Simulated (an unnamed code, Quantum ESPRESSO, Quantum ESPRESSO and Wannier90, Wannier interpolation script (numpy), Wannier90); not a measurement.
**ZrCl: spin Hall conductivity from Wannier functions**

Aim: the intrinsic spin Hall conductivity of ZrCl and its change with filling.

Program: Quantum ESPRESSO and Wannier90. Level of theory: PBE, plane waves, spinors with spin–orbit coupling; Wannier interpolation. Results are calculated unless marked as measured.

### Step 1. Starting point

The structure is trigonal, space group P-3m1 (No. 164). The conventional cell has a = 3.347 Å, b = 3.347 Å, c = 9.568 Å, α = 90.00°, β = 90.00°, γ = 120.00°. Nearest to Zr lie 3 Cl at 2.64 Å. Nearest to Cl lie 3 Zr at 2.64 Å. Farther neighbours and most contacts between anions are not listed.

The cell is taken from the Materials Project. The cell comes from a database of computed structures and need not be a phase that has been made.

### Step 2. The state with spin–orbit coupling

Without spin–orbit coupling the spin Hall conductivity of a non-magnetic crystal vanishes, so the run uses two-component states. It also sets the energy scale for the windows of the Wannier step.

scf.in reads:

```
&control
  calculation = 'scf', prefix = 'w', outdir = './tmp', pseudo_dir = './pseudo'
/
&system
  ibrav = 0, nat = 4, ntyp = 2
  ecutwfc = 50
  occupations = 'smearing', smearing = 'mv', degauss = 0.009996
  nbnd = 59
  noncolin = .true., lspinorb = .true.
/
&electrons
  conv_thr = 1e-09, mixing_beta = 0.4, mixing_mode = 'plain', electron_maxstep = 100
/
CELL_PARAMETERS angstrom
 3.34721105 0.00000000 0.00000000
 -1.67360552 2.89876980 0.00000000
 0.00000000 0.00000000 9.56814730
ATOMIC_SPECIES
 Zr 1.0 Zr.upf
 Cl 1.0 Cl.upf
ATOMIC_POSITIONS crystal
 Zr 0.66666667 0.33333333 0.63112519
 Zr 0.33333333 0.66666667 0.36887481
 Cl 0.66666667 0.33333333 0.18094830
 Cl 0.33333333 0.66666667 0.81905170
K_POINTS automatic
 8 8 3 0 0 0
```

On the command line:

```
$ OMP_NUM_THREADS=1 mpirun -n 4 pw.x -nk 4 -in scf.in > scf.out
```

Log:

```text
[excerpt: banner, timings and solver notes left out]
Program PWSCF v.7.5 starts
     bravais-lattice index     =            0
     lattice parameter (alat)  =       6.3253  a.u.
     unit-cell volume          =     626.5003 (a.u.)^3
     number of atoms/cell      =            4
     number of atomic types    =            2
     number of electrons       =        38.00
     number of Kohn-Sham states=           59
     kinetic-energy cutoff     =      50.0000  Ry
     charge density cutoff     =     200.0000  Ry
     scf convergence threshold =      1.0E-09
     mixing beta               =       0.4000
     number of iterations used =            8  plain     mixing
     Exchange-correlation= PBE
                           (   1   4   3   4   0   0   0)
     Non magnetic calculation with spin-orbit
     celldm(1)=   6.325312  celldm(2)=   0.000000  celldm(3)=   0.000000
     celldm(4)=   0.000000  celldm(5)=   0.000000  celldm(6)=   0.000000
     crystal axes: (cart. coord. in units of alat)
               a(1) = (   1.000000   0.000000   0.000000 )
               a(2) = (  -0.500000   0.866025   0.000000 )
               a(3) = (   0.000000   0.000000   2.858543 )
     reciprocal axes: (cart. coord. in units 2 pi/alat)
               b(1) = (  1.000000  0.577350 -0.000000 )
               b(2) = (  0.000000  1.154701  0.000000 )
               b(3) = (  0.000000 -0.000000  0.349829 )
     PseudoPot. # 1 for Zr read from file:
     ./pseudo/Zr.upf
     Pseudo is Norm-conserving + core correction, Zval = 12.0
     Generated using ONCVPSP code by D. R. Hamann
     PseudoPot. # 2 for Cl read from file:
     ./pseudo/Cl.upf
     Pseudo is Norm-conserving + core correction, Zval =  7.0
     Generated using ONCVPSP code by D. R. Hamann
     atomic species   valence    mass     pseudopotential
     Zr               12.00     1.00000     Zr( 1.00)
     Cl                7.00     1.00000     Cl( 1.00)
     12 Sym. Ops., with inversion, found
   Cartesian axes
     site n.     atom                  positions (alat units)
         1        Zr     tau(   1) = (   0.5000000   0.2886751   1.8040986  )
         2        Zr     tau(   2) = (  -0.0000000   0.5773503   1.0544446  )
         3        Cl     tau(   3) = (   0.5000000   0.2886751   0.5172485  )
         4        Cl     tau(   4) = (  -0.0000000   0.5773503   2.3412946  )
     number of k points=    25  Marzari-Vanderbilt smearing, width (Ry)=  0.0100
                       cart. coord. in units 2pi/alat
[... cut ...]
     7.9984   7.9984   8.2387   8.2387   8.8094   8.8094  10.2080  10.2080
    11.2604  11.2604  12.5155  12.5155  12.9186  12.9186  13.0429  13.0429
    13.4956  13.4956  13.6149  13.6149  13.7209  13.7209  15.1961  15.1961
    16.2400  16.2400  17.4617
          k =-0.1250 0.3608-0.1166 (  3731 PWs)   bands (ev):
   -39.4024 -39.4024 -39.3584 -39.3584 -18.7041 -18.7041 -18.6015 -18.6015
   -17.0575 -17.0575 -16.9485 -16.9485 -16.8356 -16.8356 -16.7010 -16.7010
    -7.0068  -7.0068  -6.9492  -6.9492   3.6857   3.6857   3.7450   3.7450
     4.2104   4.2104   4.4320   4.4320   5.1784   5.1784   5.2380   5.2380
     7.9002   7.9002   8.6702   8.6702   9.1126   9.1126   9.7805   9.7805
    10.8952  10.8952  11.9683  11.9683  12.1412  12.1412  13.0903  13.0903
    13.4296  13.4296  13.5108  13.5108  13.8739  13.8739  15.7180  15.7180
    16.6641  16.6641  17.7455
          k =-0.1250 0.5052-0.1166 (  3751 PWs)   bands (ev):
   -39.3789 -39.3789 -39.3537 -39.3537 -18.7208 -18.7208 -18.6729 -18.6729
   -17.0872 -17.0872 -17.0238 -17.0238 -16.8679 -16.8679 -16.7354 -16.7354
    -6.8338  -6.8338  -6.7999  -6.7999   3.1595   3.1595   3.2594   3.2594
     4.3115   4.3115   4.5018   4.5018   4.9612   4.9612   4.9960   4.9960
     8.2679   8.2679   8.4011   8.4011   8.7122   8.7122  10.3754  10.3754
    11.0955  11.0955  12.6030  12.6030  13.0048  13.0048  13.3325  13.3325
    13.6808  13.6808  13.9390  13.9390  14.9247  14.9247  15.6574  15.6574
    16.0759  16.0759  17.3177
     the Fermi energy is     9.7157 ev
!    total energy              =    -268.43131792 Ry
     estimated scf accuracy    <          3.6E-10 Ry
     smearing contrib. (-TS)   =      -0.00062754 Ry
     internal energy E=F+TS    =    -268.43069038 Ry
     The total energy is F=E-TS. E is the sum of the following terms:
     one-electron contribution =    -109.59565359 Ry
     hartree contribution      =      68.60917841 Ry
     xc contribution           =     -58.07730871 Ry
     ewald contribution        =    -169.36690649 Ry
     convergence has been achieved in  11 iterations
     XML data file, charge density, pseudopotentials, collected wavefunctions
     Called by init_run:
     Called by electrons:
     Called by c_bands:
     Called by *egterg:
     Called by h_psi:
                                        0.00s GPU  (     345 calls)
     General routines
     Parallel routines
=------------------------------------------------------------------------------=
   JOB DONE.
=------------------------------------------------------------------------------=
=------------------------------------------------------------------------------=
   JOB DONE.
=------------------------------------------------------------------------------=
```

Run time: 72 s. Hardware: 4 MPI ranks of Arm Neoverse V1, shared host; 4.8 min of CPU time.

Numbers from this step:

```yaml
fermi_energy: 9.716 eV
```

The run, held to time reversal, converged; its Fermi energy lies at 9.72 eV on this program's zero.

### Step 3. Reference path

A path that lies mostly off the mesh serves as the test of the interpolation.

bands.in reads:

```
&control
  calculation = 'bands', prefix = 'w', outdir = './tmp', pseudo_dir = './pseudo', verbosity = 'low'
/
&system
  ibrav = 0, nat = 4, ntyp = 2
  ecutwfc = 50
  occupations = 'smearing', smearing = 'mv', degauss = 0.009996
  nbnd = 59
  noncolin = .true., lspinorb = .true.
/
&electrons
  conv_thr = 1e-09, mixing_beta = 0.4, mixing_mode = 'plain', electron_maxstep = 100, diago_full_acc = .true.
/
CELL_PARAMETERS angstrom
 3.34721105 0.00000000 0.00000000
 -1.67360552 2.89876980 0.00000000
 0.00000000 0.00000000 9.56814730
ATOMIC_SPECIES
 Zr 1.0 Zr.upf
 Cl 1.0 Cl.upf
ATOMIC_POSITIONS crystal
 Zr 0.66666667 0.33333333 0.63112519
 Zr 0.33333333 0.66666667 0.36887481
 Cl 0.66666667 0.33333333 0.18094830
 Cl 0.33333333 0.66666667 0.81905170
K_POINTS crystal_b
6
 0.00000000 0.00000000 0.00000000 10
 0.50000000 -0.00000000 0.00000000 10
 0.33333333 0.33333333 0.00000000 10
 0.00000000 0.00000000 0.00000000 10
 0.00000000 0.00000000 0.50000000 10
 0.50000000 -0.00000000 0.50000000 10
```

On the command line:

```
$ OMP_NUM_THREADS=1 mpirun -n 4 pw.x -nk 4 -in bands.in > bands.out
```

Log:

```text
[excerpt: banner, timings and solver notes left out]
[banner, memory and clock lines left out]
     bravais-lattice index     =            0
     lattice parameter (alat)  =       6.3253  a.u.
     unit-cell volume          =     626.5003 (a.u.)^3
     number of atoms/cell      =            4
     number of atomic types    =            2
     number of electrons       =        38.00
     number of Kohn-Sham states=           59
     kinetic-energy cutoff     =      50.0000  Ry
     charge density cutoff     =     200.0000  Ry
     Exchange-correlation= PBE
[...]
-17.0795 -17.0795 -17.0566 -17.0566 -16.8497 -16.8497 -16.7124 -16.7124
    -6.8347  -6.8347  -6.7993  -6.7993   2.9358   2.9358   3.1050   3.1050
     4.2463   4.2463   4.5135   4.5135   5.3101   5.3101   5.3133   5.3133
     8.0458   8.0458   8.2881   8.2881   8.5356   8.5356  10.4400  10.4400
    11.3194  11.3194  13.1390  13.1390  13.5278  13.5278  13.6057  13.6057
    13.8104  13.8104  14.0742  14.0742  14.3033  14.3033  14.7586  14.7586
    15.8322  15.8322  16.6235
     XML data file, pseudopotentials, collected wavefunctions
                                        0.00s GPU  (     742 calls)
                                        0.00s GPU  (     742 calls)
```

Run time: 2.1 min. Hardware: 4 MPI ranks.

### Step 4. States on the Wannier mesh

This interface needs every point of a uniform mesh, without symmetry, and many empty states for the outer window.

nscf.in reads:

```
&control
  calculation = 'nscf', prefix = 'w', outdir = './tmp', pseudo_dir = './pseudo', verbosity = 'low'
/
&system
  ibrav = 0, nat = 4, ntyp = 2
  ecutwfc = 50
  occupations = 'smearing', smearing = 'mv', degauss = 0.009996
  nbnd = 78
  noncolin = .true., lspinorb = .true.
  nosym = .true., noinv = .true.
/
&electrons
  conv_thr = 1e-09, mixing_beta = 0.4, mixing_mode = 'plain', electron_maxstep = 100, diago_full_acc = .true.
/
CELL_PARAMETERS angstrom
 3.34721105 0.00000000 0.00000000
 -1.67360552 2.89876980 0.00000000
 0.00000000 0.00000000 9.56814730
ATOMIC_SPECIES
 Zr 1.0 Zr.upf
 Cl 1.0 Cl.upf
ATOMIC_POSITIONS crystal
 Zr 0.66666667 0.33333333 0.63112519
 Zr 0.33333333 0.66666667 0.36887481
 Cl 0.66666667 0.33333333 0.18094830
 Cl 0.33333333 0.66666667 0.81905170
K_POINTS crystal
48
 0.0000000000 0.0000000000 0.0000000000 0.02083333
 0.0000000000 0.0000000000 0.3333333333 0.02083333
 0.0000000000 0.0000000000 0.6666666667 0.02083333
 ... (the rest of the uniform mesh)
```

On the command line:

```
$ OMP_NUM_THREADS=1 mpirun -n 4 pw.x -nk 4 -in nscf.in > nscf.out
```

Log:

```text
[excerpt: banner, timings and solver notes left out]
[banner, memory and clock lines left out]
     bravais-lattice index     =            0
     lattice parameter (alat)  =       6.3253  a.u.
     unit-cell volume          =     626.5003 (a.u.)^3
     number of atoms/cell      =            4
     number of atomic types    =            2
     number of electrons       =        38.00
     number of Kohn-Sham states=           78
     kinetic-energy cutoff     =      50.0000  Ry
     charge density cutoff     =     200.0000  Ry
[...]
10.7340  10.7340  12.2788  12.2788  12.4720  12.4720  13.1682  13.1682
    13.8384  13.8384  14.0199  14.0199  15.2475  15.2475  16.4448  16.4448
    16.5830  16.5830  17.5291  17.5291  17.9600  17.9600  18.2655  18.2655
    18.4437  18.4437  19.2585  19.2585  19.9487  19.9487  20.3946  20.3946
    20.9643  20.9643  21.5914  21.5914  22.2770  22.2770
     the Fermi energy is     9.6039 ev
     (compare with:     9.7157 eV, computed in scf)
     XML data file, pseudopotentials, collected wavefunctions
                                        0.00s GPU  (     932 calls)
                                        0.00s GPU  (     932 calls)
```

Run time: 3 min. Hardware: 4 MPI ranks.

### Step 5. The interface to Wannier90

Overlaps between neighbouring points give spreads and the position operator; the spin matrices serve the spin current.

pw2wan.in reads:

```
&inputpp
  outdir = './tmp', prefix = 'w', seedname = 'w'
  write_mmn = .true., write_amn = .true., write_spn = .true., spn_formatted = .true.
/
```

On the command line:

```
$ OMP_NUM_THREADS=1 mpirun -n 4 pw2wannier90.x -in pw2wan.in > pw2wannier90.out
```

Log:

```text
[excerpt: banner, timings and solver notes left out]
[banner, memory and clock lines left out]
     Reading nscf_save data
     ./tmp/w.save/
     IMPORTANT: XC functional enforced from input :
     Exchange-correlation= PBE
                           (   1   4   3   4   0   0   0)
     Any further DFT definition will be discarded
     Please, verify this is what you really want
     Reading collected, re-writing distributed wavefunctions
      Spin CASE ( non-collinear )
  Wannier mode is: standalone
  -----------------
  *** Reading nnkp
  -----------------
[...]
0.500005    0.288672    1.804112  2  1  1    1.000000
[... cut ...]
  *** Compute  A projections
  Number of local k points =       48
  AMN calculated
  ---------------
  *** Compute  M
  ---------------
  Number of local k points =       48
  MMN calculated
  ------------------
  *** Compute  Spin
  ------------------
  Number of local k points =       48
  SPIN calculated
  *** Orbital terms are not computed
  *** SHC terms are not computed
  ----------------
  *** Write bands
  ----------------
  *** Plot info is not printed
  *** Parity info is not printed
  ------------
  *** Stop pp
  ------------
     Internal routines:
     Internal routines:
```

Elapsed: 31 s, on 4 MPI ranks.

### Step 6. Wannier90

The subspace is chosen for smoothness across the zone with the frozen states kept; with no localisation steps the functions are the projections of the trial orbitals on that subspace.

w.win reads:

```
num_wann = 40
num_bands = 62
exclude_bands = 1-16
dis_win_max = 21.87
dis_froz_max = 11.72
dis_num_iter = 40
dis_conv_tol = 1e-7
dis_mix_ratio = 0.8
num_iter = 0
conv_tol = 1e-6
conv_window = 4
num_print_cycles = 50
guiding_centres = true
spinors = true
spn_formatted = true
write_u_matrices = true
begin projections
f=0.666667,0.333333,0.631125:s;d
f=0.333333,0.666667,0.368875:s;d
f=0.666667,0.333333,0.180948:s;p
f=0.333333,0.666667,0.819052:s;p
end projections
begin unit_cell_cart
ang
 3.34721105 0.00000000 0.00000000
 -1.67360552 2.89876980 0.00000000
 0.00000000 0.00000000 9.56814730
end unit_cell_cart
begin atoms_frac
Zr 0.66666667 0.33333333 0.63112519
Zr 0.33333333 0.66666667 0.36887481
Cl 0.66666667 0.33333333 0.18094830
Cl 0.33333333 0.66666667 0.81905170
end atoms_frac
mp_grid = 4 4 3
begin kpoints
 0.0000000000 0.0000000000 0.0000000000
 0.0000000000 0.0000000000 0.3333333333
 0.0000000000 0.0000000000 0.6666666667
 ... (the rest of the uniform mesh)
end kpoints
```

On the command line:

```
$ OMP_NUM_THREADS=1 mpirun -n 4 wannier90.x w > wannier90.out
```

Log:

```text
[excerpt: banners, tables of k-points and intermediate centres left out]
                                    SYSTEM
                                    ------
                              Lattice Vectors (Ang)
                    a_1     3.347211   0.000000   0.000000
                    a_2    -1.673606   2.898770   0.000000
                    a_3     0.000000   0.000000   9.568147
                   Unit Cell Volume:      92.83777  (Ang^3)
                        Reciprocal-Space Vectors (Ang^-1)
                    b_1     1.877140   1.083768  -0.000000
                    b_2     0.000000   2.167535   0.000000
                    b_3     0.000000  -0.000000   0.656677
 *----------------------------------------------------------------------------*
 |   Site       Fractional Coordinate          Cartesian Coordinate (Ang)     |
 +----------------------------------------------------------------------------+
 | zr   1   0.66667   0.33333   0.63113   |    1.67361   0.96626   6.03870    |
 | zr   2   0.33333   0.66667   0.36887   |   -0.00000   1.93251   3.52945    |
 | cl   1   0.66667   0.33333   0.18095   |    1.67361   0.96626   1.73134    |
 | cl   2   0.33333   0.66667   0.81905   |   -0.00000   1.93251   7.83681    |
 *----------------------------------------------------------------------------*
[... cut ...]
  WF centre and spread   22  ( -0.000012,  1.942247,  3.515196 )     1.76663241
  WF centre and spread   23  ( -0.000009,  1.922445,  3.515197 )     1.76668021
  WF centre and spread   24  ( -0.000009,  1.922445,  3.515197 )     1.76668022
  WF centre and spread   25  (  1.673621,  0.966248,  1.745428 )     0.82746396
  WF centre and spread   26  (  1.673621,  0.966248,  1.745428 )     0.82746396
  WF centre and spread   27  (  1.673607,  0.966256,  1.691980 )     1.14776061
  WF centre and spread   28  (  1.673607,  0.966256,  1.691980 )     1.14776060
  WF centre and spread   29  (  1.673589,  0.974616,  1.755548 )     1.20460586
  WF centre and spread   30  (  1.673589,  0.974616,  1.755548 )     1.20460585
  WF centre and spread   31  (  1.673605,  0.957578,  1.755546 )     1.20460445
  WF centre and spread   32  (  1.673605,  0.957578,  1.755546 )     1.20460444
  WF centre and spread   33  ( -0.000015,  1.932522,  7.822700 )     0.82764871
  WF centre and spread   34  ( -0.000015,  1.932522,  7.822700 )     0.82764871
  WF centre and spread   35  ( -0.000001,  1.932514,  7.876270 )     1.14739067
  WF centre and spread   36  ( -0.000001,  1.932514,  7.876270 )     1.14739067
  WF centre and spread   37  (  0.000016,  1.924225,  7.813000 )     1.20339106
  WF centre and spread   38  (  0.000016,  1.924225,  7.813000 )     1.20339107
  WF centre and spread   39  (  0.000000,  1.941118,  7.813003 )     1.20338924
  WF centre and spread   40  (  0.000000,  1.941118,  7.813003 )     1.20338925
  Sum of centres and spreads ( 33.472106, 57.975467,191.382521 )   101.86616147
         Spreads (Ang^2)       Omega I      =    49.562791546
        ================       Omega D      =    30.480299408
                               Omega OD     =    21.823070634
    Final Spread (Ang^2)       Omega Total  =   101.866161589
 Writing checkpoint file w.chk... done
 *---------------------------------------------------------------------------*
 |                               PLOTTING                                    |
 *---------------------------------------------------------------------------*
 *===========================================================================*
 *===========================================================================*
 All done: wannier90 exiting
```

Wannier90's subspace iteration was stopped at its cap, which is common practice; the check of the interpolation is the first test of the model.

Read from the output:

```yaml
gauge_invariant_spread: 49.56 Å²
diagonal_spread: 30.48 Å²
off_diagonal_spread: 21.82 Å²
total_spread: 101.9 Å²
```

(Continued in part 2 of 2.)

[Logs and program files are shortened in this print: banners, set-up blocks, solver, clock and traceback lines can be left out without a mark of their own.]

[Logs are printed without paths, hosts, clocks, repeated set-up lines and the standing remarks that a program may print on its own settings, such as how far it seeks lower states.]

[Hosts, paths, dates, database ids (printed as entryN), source tags and the programs' standing remarks are cut or masked in the printed files.]

[Where a cell is said to come from a database of computed structures, the database is the Materials Project.]

[Lattice constants of own cells that a recipe calls measured were typed without a cited source.]
